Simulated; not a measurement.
```xyz
2
Lattice="3.191 0.000 0.000 -1.596 2.764 0.000 0.000 0.000 5.201" Properties=species:S:1:pos:R:3 pbc="T T T" subject="The energy per atom of Mg (hcp)" method="plane-wave PAW DFT, PBE; relaxation of a reference phase for chemical potentials; PAW set soft_1" program="unnamed code" settings="cutoff 420 eV, 14×14×8 k-mesh, smearing width 0.05 eV, PAW set soft 1" cost="1 run, 6.4 s in all on 2 threads of Arm Neoverse V2, shared host (the runs of this entry)" volume_per_atom_start_and_end="23.24 and 22.94 Å³" cell_vectors_at_the_end_lengths="3.191, 3.191, 5.201 Å"
Mg    0.000    1.843    1.300
Mg    1.596    0.921    3.901
```

[Logs are printed without paths, hosts, clocks, repeated set-up lines and the standing remarks that a program may print on its own settings, such as how far it seeks lower states.]

[Hosts, paths, dates, database ids (printed as entryN), source tags and the programs' standing remarks are cut or masked in the printed files.]
